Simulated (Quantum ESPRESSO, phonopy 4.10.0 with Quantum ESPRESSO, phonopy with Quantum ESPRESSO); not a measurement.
# RbCl (Pm-3m): linear response and finite displacements, part 2 of 2

Wanted: force constants of RbCl (Pm-3m) by two methods.

Quantum ESPRESSO 7.5; DFT LDA, scalar-relativistic, plane waves, GBRV ultrasoft pseudopotentials.

So far. Step 11 (Modes along a direction of q (1 0 0)): The field moves one mode, from 121 to 183 cm⁻¹; the others stay. Step 13 (A changed mass): The top of the path falls from 183 to 147 cm⁻¹, a ratio of 0.80; a mode of that atom alone would give 0.71.

**15. Forces on displaced supercells**

File disp-002.in:

```
&control
   calculation = 'scf'
   prefix = 'x'
   outdir = './tmp'
   pseudo_dir = './pseudo'
   tprnfor = .true.
/
&system
   ibrav = 0
   nat = 16
   ntyp = 2
   ecutwfc = 40.0
   ecutrho = 240.0
   occupations = 'fixed'
   nbnd = 66
/
&electrons
   conv_thr = 1.0d-10
   mixing_beta = 0.7
   electron_maxstep = 100
/
ATOMIC_SPECIES
 Rb     85.4678  Rb.upf
 Cl     35.4500  Cl.upf
CELL_PARAMETERS angstrom
     7.565883826    0.000000000    0.000000000
     0.000000000    7.565883826    0.000000000
     0.000000000    0.000000000    7.565883826
ATOMIC_POSITIONS crystal
 Rb     0.000000000   0.000000000   0.000000000
 Rb     0.500000000   0.000000000   0.000000000
 Rb     0.000000000   0.500000000   0.000000000
 Rb     0.500000000   0.500000000   0.000000000
 Rb     0.000000000   0.000000000   0.500000000
 Rb     0.500000000   0.000000000   0.500000000
 Rb     0.000000000   0.500000000   0.500000000
 Rb     0.500000000   0.500000000   0.500000000
 Cl     0.252643445   0.250000000   0.250000000
 Cl     0.750000000   0.250000000   0.250000000
 Cl     0.250000000   0.750000000   0.250000000
 Cl     0.750000000   0.750000000   0.250000000
 Cl     0.250000000   0.250000000   0.750000000
 Cl     0.750000000   0.250000000   0.750000000
 Cl     0.250000000   0.750000000   0.750000000
 Cl     0.750000000   0.750000000   0.750000000
K_POINTS automatic
 3 3 3 0 0 0
```

The run is started by

```
$ OMP_NUM_THREADS=1 pw.x -in disp-002.in > disp-002.out
```

Wall time 3.1 min (1 thread of Arm Neoverse V1, shared host).

**16. From forces to phonons**

Forces over shifts give the constants, and symmetry fills in the rest; only wavevectors that fit the supercell are exact.

This step: DFT LDA, scalar-relativistic, plane waves, GBRV ultrasoft pseudopotentials (phonopy 4.10.0 with Quantum ESPRESSO 7.5).

File phonons.py:

```python
import numpy as np
from ase.io import read
from phonopy import Phonopy
from phonopy.structure.atoms import PhonopyAtoms

cell = PhonopyAtoms(symbols=['Rb', 'Cl'],
                    cell=[[3.78294191, 0.0, 0.0], [0.0, 3.78294191, 0.0], [0.0, 0.0, 3.78294191]],
                    scaled_positions=[[0.0, 0.0, 0.0], [0.5, 0.5, 0.5]])
ph = Phonopy(cell, supercell_matrix=np.diag([2, 2, 2]), primitive_matrix=np.eye(3))
ph.generate_displacements(distance=0.02)
n = len(ph.supercells_with_displacements)
print('displaced supercells:', n, 'of', len(ph.supercell), 'atoms')
forces = np.array([read(f'disp-{i + 1:03d}.out', format='espresso-out').get_forces() for i in range(n)])
ph.forces = forces - forces.mean(axis=1, keepdims=True)
ph.produce_force_constants()
ph.symmetrize_force_constants()
ph.run_mesh([2, 2, 2], is_gamma_center=True)
m = ph.get_mesh_dict()
for q, w, f in zip(m['qpoints'], m['weights'], m['frequencies']):
    print('q', np.round(q, 4), 'weight', w, 'THz', np.round(f, 3))
ph.run_mesh([15, 15, 15], is_gamma_center=True)
ph.run_thermal_properties(temperatures=[100, 300, 600, 900], cutoff_frequency=0.05)
for t, F, S, C in zip(*ph.thermal_properties.thermal_properties):
    print(f'T {t:.0f} K  F {F:.3f} kJ/mol  S {S:.3f} J/K/mol  Cv {C:.3f} J/K/mol')
```

The run is started by

```
$ python phonons.py
```

Read from the output:

* mean frequency: 102.4 cm⁻¹
* Debye temperature (second moment): 202 K
* logarithmic mean frequency: 95.2 cm⁻¹
* lowest mode on the q mesh (acoustic ones at the zone centre apart): 55.62 cm⁻¹
* zero-point energy per atom: 19.05 meV
* vibrational entropy at 300 K: 44.78 J/(mol atoms K)

No LO-TO term; unit eigenvectors of the mass-weighted matrix. Modes at Γ, with each element's share of the kinetic energy:

```
mode  frequency (cm⁻¹)  symmetry  Rb %  Cl %
   1               0.0       T1u    71    29
   2               0.0       T1u    71    29
   3               0.0       T1u    71    29
   4             120.6       T1u    29    71
   5             120.6       T1u    29    71
   6             120.6       T1u    29    71
```

Frequencies (cm⁻¹) at each irreducible wavevector; negative means imaginary. Frequencies by wavevector:

```
 q (fractions)  star  mode 1  mode 2  mode 3  mode 4  mode 5  mode 6
         0 0 0     1       0       0       0   120.6   120.6   120.6
      -0.5 0 0     3   60.64   60.64   105.1   105.1   113.3     168
   -0.5 -0.5 0     3   55.62      79      79   95.96   149.2   149.2
-0.5 -0.5 -0.5     1   86.49   86.49   86.49   144.7   144.7   144.7
```

Phonopy, LO-TO term from ph.x's tensors. Phonon branches along the path, in cm⁻¹:

```
    point  branch 1  branch 2  branch 3  branch 4  branch 5  branch 6
        Γ         0         0         0       121       121       183
  halfway        39        39        75       114       114       178
        X        61        61       105       105       113       168
  halfway        58        75        95       101       132       156
        M        56        79        79        96       149       149
  halfway        48        57        89       108       136       156
        Γ         0         0         0       121       121       183
  halfway        64        64        90       130       130       145
        R        86        86        86       145       145       145
  halfway        73        73        88       121       133       151
        X        61        61       105       105       113       168
jump to R        86        86        86       145       145       145
  halfway        73        82        82       123       147       147
        M        56        79        79        96       149       149
```

The phonon density of states has structure finer than the step of the table below, so its rows give means over 10 cm⁻¹, whole bins alone (the curve runs from -10 to 198 cm⁻¹). Peaks (cm⁻¹: height): Cl 117.0: 0.0480, 126.2: 0.0435, 134.1: 0.0408, 147.2: 0.0753; Rb 58.1: 0.0667, 84.3: 0.0578.

Phonopy on the run's constants, 15x15x15 mesh, Gaussian sigma 2.0 cm-1. Phonon density of states against wavenumber; means over each step; values in 1/cm⁻¹/cell:

```
wavenumber (cm⁻¹)       Cl       Rb
                0   2.6e-5   6.1e-5
               10   1.6e-4   3.9e-4
               20   6.5e-4  0.00171
               30  0.00152  0.00446
               40  0.00270  0.00960
               50  0.00430   0.0243
               60  0.00466   0.0603
               70  0.00411   0.0506
               80  0.00455   0.0538
               90  0.00422   0.0460
              100   0.0215   0.0172
              110   0.0410  0.00601
              120   0.0398  0.00769
              130   0.0359  0.00550
              140   0.0408  0.00400
              150   0.0563  0.00358
              160   0.0227  0.00169
              170   0.0120  0.00197
              180  0.00307  0.00101
              190   3.1e-5   1.4e-5
```

Harmonic thermodynamic functions per atom, summed over the density of states scaled to three modes an atom; melting is ignored. Thermodynamic functions:

```
T (K)  F_vib (meV/atom)  S (J/mol-atom/K)  C_V (J/mol-atom/K)
    0             19.05                 0                   0
   50             17.81             7.502               13.08
  100              10.7             19.44               20.61
  200            -18.27             35.01               23.72
  300            -59.94             44.78               24.39
  400            -110.2             51.84               24.63
  500            -166.9             57.34               24.74
  600            -228.7             61.86                24.8
  700            -294.9             65.69               24.84
  800            -364.7             69.01               24.86
  900            -437.8             71.94               24.88
 1000            -513.7             74.56               24.89
```

The path and the densities of states were interpolated afterwards from the same force constants, with ph.x's ε∞ and Born charges for the LO-TO term.

**17. The two compared: QE ph.x and QE displaced cells**

Numbers from this step:

| Property | Result |
| --- | --- |
| root-mean-square difference | 0.16 cm⁻¹ |
| largest difference | 0.24 cm⁻¹ |
| root-mean-square difference on the path | 0.2 cm⁻¹ |
| largest difference on the path | 0.3 cm⁻¹ |

The 12 of 21 modes that differ most. Frequencies side by side:

```
q (reciprocal lattice)  mode  QE ph.x (cm⁻¹)  QE displaced cells (cm⁻¹)
                 0 0 0     4           120.4                      120.6
                 0 0 0     5           120.4                      120.6
              0 0 -0.5     3           104.9                      105.1
              0 0 -0.5     4           104.9                      105.1
              0 0 -0.5     6           167.8                        168
           0 -0.5 -0.5     1           55.46                      55.62
           0 -0.5 -0.5     4           95.74                      95.96
           0 -0.5 -0.5     5             149                      149.2
           0 -0.5 -0.5     6             149                      149.2
        -0.5 -0.5 -0.5     4           144.5                      144.7
        -0.5 -0.5 -0.5     5           144.5                      144.7
        -0.5 -0.5 -0.5     6           144.5                      144.7
```

The two runs side by side. Further quantities:

```
                 quantity  QE ph.x  QE displaced cells
CPU time (s, shared host)      630                 370
```

The interpolated bands of the two lie on top of each other.

At the solved wavevectors the largest difference (acoustic modes at Γ apart) is 0.1 % of the highest mode.

**18. Results**

```json
{
 "space group after relaxation": "Pm-3m",
 "volume per atom": "27.1 Å³",
 "gap on the k-mesh": "5.11 eV",
 "highest optical zone-centre mode (no LO-TO term)": "120.6 cm⁻¹",
 "highest mode moved by the LO-TO term": "183.1 cm⁻¹",
 "mean high-frequency dielectric constant": "2.91",
 "largest Born charge in size (third of the trace)": "1.24 e",
 "mean static dielectric constant": "6.72",
 "q mesh": "2×2×2",
 "lowest mode on the q mesh (acoustic ones at the zone centre apart)": "55.5 cm⁻¹",
 "zero-point energy per atom": "19.0 meV",
 "heat capacity at 300 K": "24.4 J/(mol atoms K)",
 "vibrational entropy at 300 K": "44.8 J/(mol atoms K)",
 "imaginary modes on the q mesh": "none"
}
```

QE ph.x and QE displaced cells agree to 0.24 cm⁻¹ (0.1 % of the highest mode compared) on all solved modes but the acoustic ones at Γ, without the LO-TO term. RbCl (Pm-3m) is dynamically stable on the 2×2×2 mesh; its spectrum reaches 183 cm⁻¹. At the LDA level the optical modes of RbCl (Pm-3m) at the zone centre (no LO-TO term) lie at 121 cm⁻¹. Along the directions run, the highest mode that the macroscopic field moves lies at 183 cm⁻¹. Lattice motion raises the mean dielectric constant from 2.913 to 6.719. The Born charge of Cl is -1.237 e against a formal charge of -1, somewhat above it. The Lyddane-Sachs-Teller relation holds: (ωLO/ωTO)² is 2.31 and ε₀/ε∞ is 2.31. These are harmonic frequencies at zero temperature: anharmonic shifts and linewidths and thermal expansion are left out. The q mesh stands for a supercell only 7.6 Å across, so branches between the solved wavevectors are rough. The structure comes from a database and need not be the phase that is stable at ambient conditions.

[Host names and launcher messages were left out of these logs when they were recorded.]

[Logs are printed without paths, hosts, clocks, repeated set-up lines and the standing remarks that a program may print on its own settings, such as how far it seeks lower states.]

[Hosts, paths, dates, database ids (printed as entryN), source tags and the programs' standing remarks are cut or masked in the printed files.]
